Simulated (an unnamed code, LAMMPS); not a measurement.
## A frame of aqueous Ca2+ and HSO4-, 2.3 mol of salt per kg of water from 360 K (85 atoms): where an added charge goes

Does an extra electron or hole in a frame of aqueous Ca2+ and HSO4-, 2.3 mol of salt per kg of water from 360 K (85 atoms) stay spread out, or do the atoms trap it?

Method: Kohn-Sham DFT, r2SCAN+D3(BJ), PAW (set soft_2), plane waves, in the unnamed code.

## 1. The structure

The cell holds 85 atoms: 32 O, 2 S, 50 H and 1 Ca. Cell: a = 9.346 Å, b = 9.346 Å, c = 9.346 Å, α = 90.0°, β = 90.0°, γ = 90.0°. 24 H2O, 1 Ca2+, 2 HSO4- placed at random, at 1.36 g/cm³; overlaps pushed apart, then 10 ps at 420 K with divalent ions of Li, Roberts, Chakravorty and Merz (J. Chem. Theory Comput. 9, 2733 (2013)); MMFF94 bonds, angles, torsions, charges and radii (Halgren, J. Comput. Chem. 17, 490 (1996)) in harmonic and 12-6 forms; SPC/E water (Berendsen, Grigera and Straatsma, J. Phys. Chem. 91, 6269 (1987)). Snapshot after 20 ps at 360 K and fixed volume.

What the set-up can't give: The network of contacts between molecules at the start is that of the classical potential that made the cell, and needn't be the one that DFT or experiment would give. Only the Γ point is sampled, in a cell whose shortest periodic width is 9 Å. The liquid is relaxed first, so the results are those of a frozen frame at zero temperature.

## 2. Single point at the start

A single point comes first, to see the forces before anything moves.

File input.yaml:

```yaml
crystal:
  lattice:
    - [9.34568, 0.0, 0.0]
    - [0.0, 9.34568, 0.0]
    - [0.0, 0.0, 9.34568]
  atoms:
    - { symbol: O, position: [0.79686, 0.36298, 0.52759] }
    - { symbol: S, position: [0.9435, 0.3876, 0.60619] }
    - { symbol: O, position: [0.95501, 0.53835, 0.59591] }
    - { symbol: O, position: [0.04691, 0.31367, 0.51708] }
    - { symbol: O, position: [0.89896, 0.31799, 0.74089] }
    - { symbol: H, position: [0.7998, 0.45615, 0.47637] }
    - { symbol: O, position: [0.71683, 0.10266, 0.71329] }
    - { symbol: S, position: [0.71497, 0.04046, 0.86488] }
    - { symbol: O, position: [0.62037, 0.92467, 0.84277] }
    - { symbol: O, position: [0.66388, 0.15703, 0.95028] }
    - { symbol: O, position: [0.85749, 0.98876, 0.90152] }
    - { symbol: H, position: [0.75639, 0.1988, 0.71799] }
    - { symbol: O, position: [0.50002, 0.90618, 0.5948] }
    - { symbol: H, position: [0.54517, 0.9868, 0.54083] }
    - { symbol: H, position: [0.54544, 0.89802, 0.69133] }
    - { symbol: O, position: [0.82635, 0.87797, 0.23212] }
    - { symbol: H, position: [0.72604, 0.90496, 0.20646] }
    - { symbol: H, position: [0.89339, 0.91444, 0.15711] }
    - { symbol: O, position: [0.30896, 0.88548, 0.38364] }
    - { symbol: H, position: [0.27221, 0.78506, 0.37956] }
    - { symbol: H, position: [0.36255, 0.90015, 0.47508] }
    - { symbol: O, position: [0.08973, 0.15965, 0.89257] }
    - { symbol: H, position: [0.02379, 0.23841, 0.86258] }
    - { symbol: H, position: [0.17886, 0.20169, 0.93426] }
    - { symbol: O, position: [0.29947, 0.33546, 0.38858] }
    - { symbol: H, position: [0.19403, 0.31993, 0.39811] }
    - { symbol: H, position: [0.33728, 0.27539, 0.3085] }
    - { symbol: O, position: [0.1495, 0.02675, 0.6079] }
    - { symbol: H, position: [0.17864, 0.12949, 0.61458] }
    - { symbol: H, position: [0.16308, 0.99228, 0.50752] }
    - { symbol: O, position: [0.99899, 0.70292, 0.97668] }
    - { symbol: H, position: [0.02999, 0.70048, 0.07907] }
    - { symbol: H, position: [0.91567, 0.63717, 0.96308] }
    - { symbol: O, position: [0.33144, 0.99108, 0.90262] }
    - { symbol: H, position: [0.43476, 0.98593, 0.8753] }
    - { symbol: H, position: [0.32231, 0.03578, 0.99941] }
    - { symbol: O, position: [0.45049, 0.26338, 0.63679] }
    - { symbol: H, position: [0.55703, 0.26027, 0.64624] }
    - { symbol: H, position: [0.42434, 0.28927, 0.53632] }
    - { symbol: O, position: [0.68661, 0.09726, 0.36397] }
    - { symbol: H, position: [0.77941, 0.04532, 0.35212] }
    - { symbol: H, position: [0.6978, 0.17386, 0.43784] }
    - { symbol: O, position: [0.55384, 0.85727, 0.16192] }
    - { symbol: H, position: [0.45471, 0.88886, 0.18692] }
    - { symbol: H, position: [0.54894, 0.77619, 0.09227] }
    - { symbol: O, position: [0.29238, 0.40688, 0.84688] }
    - { symbol: H, position: [0.26939, 0.4947, 0.79023] }
    - { symbol: H, position: [0.35144, 0.34046, 0.78732] }
    - { symbol: O, position: [0.54933, 0.66957, 0.93665] }
    - { symbol: H, position: [0.60505, 0.58703, 0.89752] }
    - { symbol: H, position: [0.57241, 0.75786, 0.88078] }
    - { symbol: O, position: [0.46742, 0.15792, 0.17861] }
    - { symbol: H, position: [0.5238, 0.11407, 0.25828] }
    - { symbol: H, position: [0.52802, 0.16289, 0.09056] }
    - { symbol: O, position: [0.03958, 0.1558, 0.27798] }
    - { symbol: H, position: [0.05479, 0.17986, 0.38113] }
    - { symbol: H, position: [0.95129, 0.20479, 0.24257] }
    - { symbol: O, position: [0.54348, 0.63485, 0.51833] }
    - { symbol: H, position: [0.60314, 0.6124, 0.43239] }
    - { symbol: H, position: [0.53512, 0.74096, 0.52922] }
    - { symbol: O, position: [0.93055, 0.78949, 0.65688] }
    - { symbol: H, position: [0.84163, 0.81966, 0.60558] }
    - { symbol: H, position: [0.93884, 0.68284, 0.65417] }
    - { symbol: O, position: [0.81147, 0.61239, 0.35358] }
    - { symbol: H, position: [0.81548, 0.55198, 0.26536] }
    - { symbol: H, position: [0.81172, 0.71579, 0.32604] }
    - { symbol: O, position: [0.12054, 0.92832, 0.12456] }
    - { symbol: H, position: [0.13557, 0.85479, 0.20082] }
    - { symbol: H, position: [0.11569, 0.02547, 0.16915] }
    - { symbol: O, position: [0.72197, 0.44487, 0.92593] }
    - { symbol: H, position: [0.80448, 0.41723, 0.86366] }
    - { symbol: H, position: [0.65987, 0.3594, 0.94286] }
    - { symbol: O, position: [0.26427, 0.58734, 0.50284] }
    - { symbol: H, position: [0.36637, 0.61552, 0.51806] }
    - { symbol: H, position: [0.25887, 0.48242, 0.48257] }
    - { symbol: O, position: [0.13197, 0.65884, 0.23442] }
    - { symbol: H, position: [0.18025, 0.5663, 0.21085] }
    - { symbol: H, position: [0.08774, 0.65224, 0.33163] }
    - { symbol: O, position: [0.8214, 0.31523, 0.16452] }
    - { symbol: H, position: [0.78183, 0.35269, 0.07244] }
    - { symbol: H, position: [0.74562, 0.26, 0.21607] }
    - { symbol: O, position: [0.2357, 0.70104, 0.76316] }
    - { symbol: H, position: [0.33836, 0.68307, 0.78739] }
    - { symbol: H, position: [0.21115, 0.65043, 0.67213] }
    - { symbol: Ca, position: [0.08227, 0.90542, 0.8379] }
kpoints:
  mp_grid: { grid: [1, 1, 1] }
hamiltonian:
  xc: r2scan
  dispersion: d3bj
scf:
  occupations: { method: fermi_dirac, width: 0.025 }
output:
  forces: true
```

Run with:

```sh
dft run input.yaml --threads 4 --pin off --max-ram 8192MiB --backend cpu --events-out ev --progress --plain --runs-dir out
```

Numbers of over 12 decimals in the logs are rounded to 6 here.

The log of the run:

```text
Warning: the engine holds no damping parameters fitted to this dispersion correction and functional, so the run takes those fitted to r2scan beside the three-body term, which d3bj leaves out (hamiltonian.dispersion, under Limitations)
Engine: dft, x86_64-unknown-linux-gnu
Pseudopotentials: kind: paw
Pseudopotential: O, paw, valence charge 6, recommended cutoff 500 eV (meta_gga), O.paw
Pseudopotential: S, paw, valence charge 6, recommended cutoff 500 eV (meta_gga), S.paw
Pseudopotential: H, paw, valence charge 1, recommended cutoff 500 eV (meta_gga), H.paw
Pseudopotential: Ca, paw, valence charge 10, recommended cutoff 500 eV (meta_gga), Ca.paw
[... 6 lines on functional and potentials left out ...]
Crystal: 85 atoms, lattice volume = 816.268 Å³
Basis set: ecut = 500 eV, 20719 PW (Γ), exchange–correlation on 288×288×288 points (64 copies of the dense FFT grid, shifted against one another)
Bands: 217, of which v1, the nominal top of the filled ones, is band 132 counted from 1 (131 counted from 0)
Symmetry: 1 space group operations
Space group: P1 (ITA 1), of the structure as read, at distance tolerance 9.3e-5 Å
k-points: 1
[... 12 lines on functional and potentials left out ...]
Initial density: superposition of atomic densities (neutral atoms: chi_scale 0, normalization atom), corrected by the library's trained network
Initial wavefunctions: pseudopotential atomic-orbital guess
Functional: x = r2scan, c = r2scan; τ floored in thin density (d = 2e-4 eV/Å³)
SCF iter   1: F=—  HF=-22634.157642 eV  |F-HF|=—  |Δ(HF+E_count)|=         —  Δρ=7.10e-3  dr2=5.23e-1  dr2_τ=4.48e0  ethr=1.77e-3  ⟨swp⟩=7.0  Hψ=1074  notcnv=0  defer=71
preconditioner: auto → Resta (q_TF=auto, 2.260 Å⁻¹)  ε∞=2.2  [insulator: Δε(μ)=4.919 eV  Ē_g=18.807 eV  σ=0.025 eV  W_gap=1.00  n_scr=170 (ndim 8)  ℏωp=20.9 eV  f_vac=0.224  D(μ)=0.00/eV (n_scr^D=0)  ε∞_Penn≈2.2]
SCF iter   2: F=—  HF=-22633.212811 eV  |F-HF|=—  |Δ(HF+E_count)|=   9.45e-1  Δρ=4.06e-3  dr2=7.32e-2  dr2_τ=1.48e-2  ethr=1.98e-4  ⟨swp⟩=3.0  Hψ=393  notcnv=0  defer=79
SCF iter   3: F=—  HF=-22633.195577 eV  |F-HF|=—  |Δ(HF+E_count)|=   1.72e-2  Δρ=1.42e-3  dr2=1.62e-2  dr2_τ=1.36e-3  ethr=2.77e-5  ⟨swp⟩=2.0  Hψ=240  notcnv=0  defer=15
automatic band count: iteration 3 solves 153 bands in place of 217: the levels show a gap, and the empty bands left out lie too high to hold charge; the band table lists the bands solved (type scf.n_extra_bands for more)
SCF iter   4: F=—  HF=-22633.200682 eV  |F-HF|=—  |Δ(HF+E_count)|=   5.11e-3  Δρ=3.51e-4  dr2=9.92e-4  dr2_τ=1.32e-4  ethr=6.12e-6  ⟨swp⟩=2.0  Hψ=275  notcnv=0  defer=15
SCF iter   5: F=—  HF=-22633.201078 eV  |F-HF|=—  |Δ(HF+E_count)|=   3.96e-4  Δρ=1.88e-4  dr2=2.48e-4  dr2_τ=3.41e-5  ethr=3.76e-7  ⟨swp⟩=2.0  Hψ=268  notcnv=0  defer=15
SCF iter   6: F=—  HF=-22633.201139 eV  |F-HF|=—  |Δ(HF+E_count)|=   6.09e-5  Δρ=6.40e-5  dr2=3.21e-5  dr2_τ=4.50e-6  ethr=9.40e-8  ⟨swp⟩=2.0  Hψ=269  notcnv=0  defer=15
SCF iter   7: F=—  HF=-22633.202166 eV  |F-HF|=—  |Δ(HF+E_count)|=   1.03e-3  Δρ=1.70e-5  dr2=3.06e-6  dr2_τ=2.45e-7  ethr=1.22e-8  ⟨swp⟩=2.0  Hψ=282  notcnv=0  defer=15
SCF iter   8: F=—  HF=-22633.202172 eV  |F-HF|=—  |Δ(HF+E_count)|=   6.55e-6  Δρ=1.26e-5  dr2=1.07e-6  dr2_τ=1.42e-7  ethr=1.16e-9  ⟨swp⟩=3.0  Hψ=271  notcnv=0  defer=15
SCF iter   9: F=-22633.202173 eV  HF=-22633.202173 eV  |F-HF|=2.45e-7  |Δ(HF+E_count)|=   5.02e-7  Δρ=2.61e-6  dr2=6.98e-8  dr2_τ=4.76e-9  ethr=3.79e-11  ⟨swp⟩=4.0  Hψ=656  notcnv=0
SCF 1 converged in 9 iterations: F = -22633.202173 eV  dr2 = 6.98e-8
  greatest PAW one-centre occupation: 0.995 electrons in one spin orbital (limit 2), on the Ca atom at site 84 (counted from 0), in its partial waves of l = 0
SCF converged after 9 iterations
Free energy (F): -22633.202173 eV
Harris-Foulkes:  -22633.202173 eV  (|F-HF|=2.45e-7)
Internal energy: -22633.202173 eV  (E = F + TS)
E sigma→0 (E₀):  -22633.202173 eV
Fermi energy:    1.047127 eV
--- Per-component energies (eV) ---
  E_band       = -2599.867013
  E_kinetic    = 6841.218521
  E_local      = -21834.629209  (includes V_loc(G=0)·N_el)
  E_nonlocal   = 1721.323032
  E_hartree    = 8045.431451
  E_xc         = -3095.560349
  E_vxc        = -4401.853074  (∫ρ·V_xc dr)
  E_paw        = -7247.996076  (= ΣΔE_a)
  E_vpaw       = -1313.567618  (= ΣTr[D̂ρ^β])
  E_aug_tail   = 0.011844  (compensation charges beyond the density's cutoff)
  E_vtau       = 296.777736  (kinetic-family band-sum trace: ∫τ·v_τ [+ j·A + Jᵃ·Aᵃ] dr)
  E_ewald      = -7059.540649
  E_disp       = -1.998430  (pairwise vdW)
  E_core_change = -1.462308  (= ΣΔE_core)
  E_smearing   = -0.000000  (= −TS)
  E_closure    = -0.000000  (closes the sum)
  Σ components = -22633.202173   (vs F -22633.202173, Δ=0.00e0)
--- Forces (eV/Å), atoms counted from 1 ---
  atom   1  O     -0.90545840     0.82265777    -1.48888501
  atom   2  S     -1.35901474    -2.41486020    -0.93967646
  atom   3  O      1.38087823     0.84722415     1.27203149
  atom   4  O      0.50846018    -0.07478871     1.40649278
  atom   5  O      1.73530884     0.59563303     0.59264601
  atom   6  H     -1.25290765    -0.30143307    -0.70721510
  atom   7  O      0.27748201     0.82375219    -2.29341459
  atom   8  S      3.05615308     0.11974559     0.96235031
  atom   9  O     -2.36183911    -2.13139065     0.19683589
  atom  10  O     -0.64809272     0.47436086     1.19363823
  atom  11  O     -1.05282531     0.70652079     0.12028217
  atom  12  H      0.72085133     0.22648631    -0.16015614
  atom  13  O      0.80703692     0.74778628    -0.55210660
  atom  14  H     -0.31371668    -1.15458442     1.09774032
[...]
atom  84  H      0.82338778     0.45727344     0.24106180
  atom  85  Ca     0.58108857     0.01889776     0.02432553
  max |Σ_I F_I| component: 1.25e-4 eV/Å
```

Elapsed: 12 s, on 4 threads of Intel Xeon Platinum 8488C (Sapphire Rapids), shared host; peak memory 2.2 GiB.

Notices of the run: dispersion damping borrowed.

The r.m.s. force at the start is 0.89 eV/Å.

## 3. Relaxation

The atoms are relaxed in the fixed cell, aiming at the force tolerance of the input.

File input.yaml:

```yaml
crystal:
  lattice:
    - [9.34568, 0.0, 0.0]
    - [0.0, 9.34568, 0.0]
    - [0.0, 0.0, 9.34568]
  atoms:
    [... the 85 atom lines of step 2 ...]
kpoints:
  mp_grid: { grid: [1, 1, 1] }
hamiltonian:
  xc: r2scan
  dispersion: d3bj
scf:
  occupations: { method: fermi_dirac, width: 0.025 }
output:
  forces: true
relax:
  f_tol: 0.06
  max_steps: 150
```

The log of the run:

```text
[...]
Crystal: 85 atoms, lattice volume = 816.268 Å³
Basis set: ecut = 500 eV, 20719 PW (Γ), exchange–correlation on 288×288×288 points (64 copies of the dense FFT grid, shifted against one another)
Bands: 217, of which v1, the nominal top of the filled ones, is band 132 counted from 1 (131 counted from 0)
Symmetry: 1 space group operations
[...]
k-points: 1
[...]
SCF iter   1: F=—  HF=-22634.157642 eV  |F-HF|=—  |Δ(HF+E_count)|=         —  Δρ=7.10e-3  dr2=5.23e-1  dr2_τ=4.48e0  ethr=1.77e-3  ⟨swp⟩=7.0  Hψ=1074  notcnv=0  defer=71
[...]
SCF iter   6: F=-22633.202160 eV  HF=-22633.202138 eV  |F-HF|=2.17e-5  |Δ(HF+E_count)|=   7.92e-5  Δρ=6.40e-5  dr2=3.22e-5  dr2_τ=4.51e-6  ethr=3.41e-8  ⟨swp⟩=3.0  Hψ=652  notcnv=0
SCF 1 converged in 6 iterations: F = -22633.202160 eV  dr2 = 3.22e-5
[...]
relax step   1: F+E_penalty+E_count = -22633.20215995 eV  Δ(F+E_penalty+E_count) = +0.000e0 eV  max|allowed force component| = 3.057e0 eV/Å  Δτ_max = 0.0000 Å  (6 SCF iters, dr2 threshold 9.00e-5 eV, accepted)
[... from here on, the SCF cycles and remarks between the steps are left out ...]
relax step   2: F+E_penalty+E_count = -22636.39279257 eV  Δ(F+E_penalty+E_count) = -3.191e0 eV  max|allowed force component| = 2.085e0 eV/Å  Δτ_max = 0.1932 Å  (7 SCF iters, dr2 threshold 1.00e-4 eV, accepted)
relax step   3: F+E_penalty+E_count = -22637.45866672 eV  Δ(F+E_penalty+E_count) = -1.066e0 eV  max|allowed force component| = 1.638e0 eV/Å  Δτ_max = 0.1951 Å  (7 SCF iters, dr2 threshold 1.00e-4 eV, accepted)
relax step   4: F+E_penalty+E_count = -22638.17567297 eV  Δ(F+E_penalty+E_count) = -7.170e-1 eV  max|allowed force component| = 1.008e0 eV/Å  Δτ_max = 0.2000 Å  (7 SCF iters, dr2 threshold 1.00e-4 eV, accepted)
relax step   5: F+E_penalty+E_count = -22638.57964463 eV  Δ(F+E_penalty+E_count) = -4.040e-1 eV  max|allowed force component| = 7.322e-1 eV/Å  Δτ_max = 0.2000 Å  (7 SCF iters, dr2 threshold 1.00e-4 eV, accepted)
relax step   6: F+E_penalty+E_count = -22638.87637506 eV  Δ(F+E_penalty+E_count) = -2.967e-1 eV  max|allowed force component| = 8.623e-1 eV/Å  Δτ_max = 0.1912 Å  (7 SCF iters, dr2 threshold 1.00e-4 eV, accepted)
relax step   7: F+E_penalty+E_count = -22639.04947512 eV  Δ(F+E_penalty+E_count) = -1.731e-1 eV  max|allowed force component| = 5.075e-1 eV/Å  Δτ_max = 0.1401 Å  (7 SCF iters, dr2 threshold 1.00e-4 eV, accepted)
relax step   8: F+E_penalty+E_count = -22639.16217317 eV  Δ(F+E_penalty+E_count) = -1.127e-1 eV  max|allowed force component| = 9.193e-1 eV/Å  Δτ_max = 0.1924 Å  (7 SCF iters, dr2 threshold 8.92e-5 eV, accepted)
relax step   9: F+E_penalty+E_count = -22639.20326875 eV  Δ(F+E_penalty+E_count) = -4.110e-2 eV  max|allowed force component| = 5.123e-1 eV/Å  Δτ_max = 0.1342 Å  (7 SCF iters, dr2 threshold 1.00e-4 eV, accepted)
relax step  10: F+E_penalty+E_count = -22639.29206329 eV  Δ(F+E_penalty+E_count) = -8.879e-2 eV  max|allowed force component| = 2.666e-1 eV/Å  Δτ_max = 0.2000 Å  (7 SCF iters, dr2 threshold 8.15e-5 eV, accepted)
relax step  11: F+E_penalty+E_count = -22639.28232167 eV  Δ(F+E_penalty+E_count) = +9.742e-3 eV  max|allowed force component| = 1.666e0 eV/Å  Δτ_max = 0.1945 Å  (7 SCF iters, dr2 threshold 1.93e-5 eV, rejected (line search))
relax step  12: F+E_penalty+E_count = -22639.33056068 eV  Δ(F+E_penalty+E_count) = -3.850e-2 eV  max|allowed force component| = 6.431e-1 eV/Å  Δτ_max = 0.0943 Å  (9 SCF iters, accepted)
relax step  13: F+E_penalty+E_count = -22639.35413510 eV  Δ(F+E_penalty+E_count) = -2.357e-2 eV  max|allowed force component| = 6.178e-1 eV/Å  Δτ_max = 0.0969 Å  (5 SCF iters, dr2 threshold 1.00e-4 eV, accepted)
relax step  14: F+E_penalty+E_count = -22639.38789826 eV  Δ(F+E_penalty+E_count) = -3.376e-2 eV  max|allowed force component| = 5.111e-1 eV/Å  Δτ_max = 0.1500 Å  (6 SCF iters, dr2 threshold 1.00e-4 eV, accepted)
relax step  15: F+E_penalty+E_count = -22639.42371979 eV  Δ(F+E_penalty+E_count) = -3.582e-2 eV  max|allowed force component| = 7.440e-1 eV/Å  Δτ_max = 0.1950 Å  (6 SCF iters, dr2 threshold 1.00e-4 eV, accepted)
relax step  16: F+E_penalty+E_count = -22639.47827638 eV  Δ(F+E_penalty+E_count) = -5.456e-2 eV  max|allowed force component| = 3.380e-1 eV/Å  Δτ_max = 0.2000 Å  (7 SCF iters, dr2 threshold 1.00e-4 eV, accepted)
relax step  17: F+E_penalty+E_count = -22639.50593070 eV  Δ(F+E_penalty+E_count) = -2.765e-2 eV  max|allowed force component| = 4.919e-1 eV/Å  Δτ_max = 0.1929 Å  (7 SCF iters, dr2 threshold 2.36e-5 eV, accepted)
relax step  18: F+E_penalty+E_count = -22639.52506262 eV  Δ(F+E_penalty+E_count) = -1.913e-2 eV  max|allowed force component| = 3.308e-1 eV/Å  Δτ_max = 0.1951 Å  (7 SCF iters, dr2 threshold 4.99e-5 eV, accepted)
relax step  19: F+E_penalty+E_count = -22639.53681770 eV  Δ(F+E_penalty+E_count) = -1.176e-2 eV  max|allowed force component| = 2.923e-1 eV/Å  Δτ_max = 0.0767 Å  (6 SCF iters, dr2 threshold 4.95e-5 eV, accepted)
relax step  20: F+E_penalty+E_count = -22639.57168071 eV  Δ(F+E_penalty+E_count) = -3.486e-2 eV  max|allowed force component| = 1.299e-1 eV/Å  Δτ_max = 0.2000 Å  (6 SCF iters, dr2 threshold 3.86e-5 eV, accepted)
relax step  21: F+E_penalty+E_count = -22639.60029796 eV  Δ(F+E_penalty+E_count) = -2.862e-2 eV  max|allowed force component| = 4.072e-1 eV/Å  Δτ_max = 0.1903 Å  (9 SCF iters, accepted)
relax step  22: F+E_penalty+E_count = -22639.63901867 eV  Δ(F+E_penalty+E_count) = -3.872e-2 eV  max|allowed force component| = 4.620e-1 eV/Å  Δτ_max = 0.1993 Å  (7 SCF iters, dr2 threshold 3.27e-5 eV, accepted)
relax step  23: F+E_penalty+E_count = -22639.67251297 eV  Δ(F+E_penalty+E_count) = -3.349e-2 eV  max|allowed force component| = 4.664e-1 eV/Å  Δτ_max = 0.1858 Å  (7 SCF iters, dr2 threshold 1.00e-4 eV, accepted)
relax step  24: F+E_penalty+E_count = -22639.69157748 eV  Δ(F+E_penalty+E_count) = -1.906e-2 eV  max|allowed force component| = 1.706e-1 eV/Å  Δτ_max = 0.0636 Å  (6 SCF iters, dr2 threshold 1.00e-4 eV, accepted)
relax step  25: F+E_penalty+E_count = -22639.68456907 eV  Δ(F+E_penalty+E_count) = +7.008e-3 eV  max|allowed force component| = 1.796e-1 eV/Å  Δτ_max = 0.2000 Å  (8 SCF iters, dr2 threshold 3.89e-6 eV, rejected (line search))
relax step  26: F+E_penalty+E_count = -22639.70894946 eV  Δ(F+E_penalty+E_count) = -1.737e-2 eV  max|allowed force component| = 6.858e-2 eV/Å  Δτ_max = 0.0973 Å  (9 SCF iters, accepted)
relax step  27: F+E_penalty+E_count = -22639.71107381 eV  Δ(F+E_penalty+E_count) = -2.124e-3 eV  max|allowed force component| = 1.083e-1 eV/Å  Δτ_max = 0.0709 Å  (9 SCF iters, accepted)
relax step  28: F+E_penalty+E_count = -22639.71448711 eV  Δ(F+E_penalty+E_count) = -3.413e-3 eV  max|allowed force component| = 5.821e-2 eV/Å  Δτ_max = 0.0289 Å  (8 SCF iters, accepted)
[...]
SCF iter   2: F=-22639.714487 eV  HF=-22639.714487 eV  |F-HF|=2.69e-9  |Δ(HF+E_count)|=   2.96e-9  Δρ=4.47e-7  dr2=1.76e-9  dr2_τ=1.80e-10  ethr=3.52e-12  ⟨swp⟩=3.0  Hψ=448  notcnv=0
SCF 29 converged in 2 iterations: F = -22639.714487 eV  dr2 = 1.76e-9
SCF converged after 2 iterations
Free energy (F): -22639.714487 eV
[...]
Internal energy: -22639.714487 eV  (E = F + TS)
E sigma→0 (E₀):  -22639.714487 eV
Fermi energy:    0.924891 eV
[...]
Σ components = -22639.714487   (vs F -22639.714487, Δ=0.00e0)
--- Forces (eV/Å), atoms counted from 1 ---
  atom   1  O     -0.02641422     0.00419205    -0.02853284
  atom   2  S      0.01675450    -0.01201661     0.03798323
  atom   3  O      0.01789920     0.01615535    -0.00205124
  atom   4  O     -0.00039123    -0.01116682    -0.01471579
[...]
atom  85  Ca     0.02712171     0.01129211    -0.00007106
  max |Σ_I F_I| component: 1.91e-4 eV/Å
--- Relaxed structure (28 steps of the walk, 26 accepted, 0 SCFs on fresh bases) ---
  F+E_penalty+E_count = -22639.71448711 eV   max|allowed force component| = 5.821e-2 eV/Å
  atoms:
    - { symbol: O, position: [0.838082, 0.381143, 0.493654] }
    - { symbol: S, position: [0.973384, 0.370827, 0.593577] }
    - { symbol: O, position: [1.050934, 0.504672, 0.578131] }
    - { symbol: O, position: [0.050145, 0.244508, 0.545417] }
[...]
- { symbol: Ca, position: [0.058878, 0.880282, 0.894235] }
```

Wall time 4.5 min (4 threads); peak memory 2.3 GiB.

The relaxation converged after 28 steps, 6.51 eV below its start, with a largest force component of 0.058 eV/Å.

(Part 1 of 4 ends here.)

[Logs are printed without paths, hosts, clocks, repeated set-up lines and the standing remarks that a program may print on its own settings, such as how far it seeks lower states.]

[Hosts, paths, dates, database ids (printed as entryN), source tags and the programs' standing remarks are cut or masked in the printed files.]

[The MMFF94 radii named for the starting cell were scaled by 0.96; in molecules described by MMFF94, hydrogen bound to N, O or S took a small fixed 12-6 site in their place.]
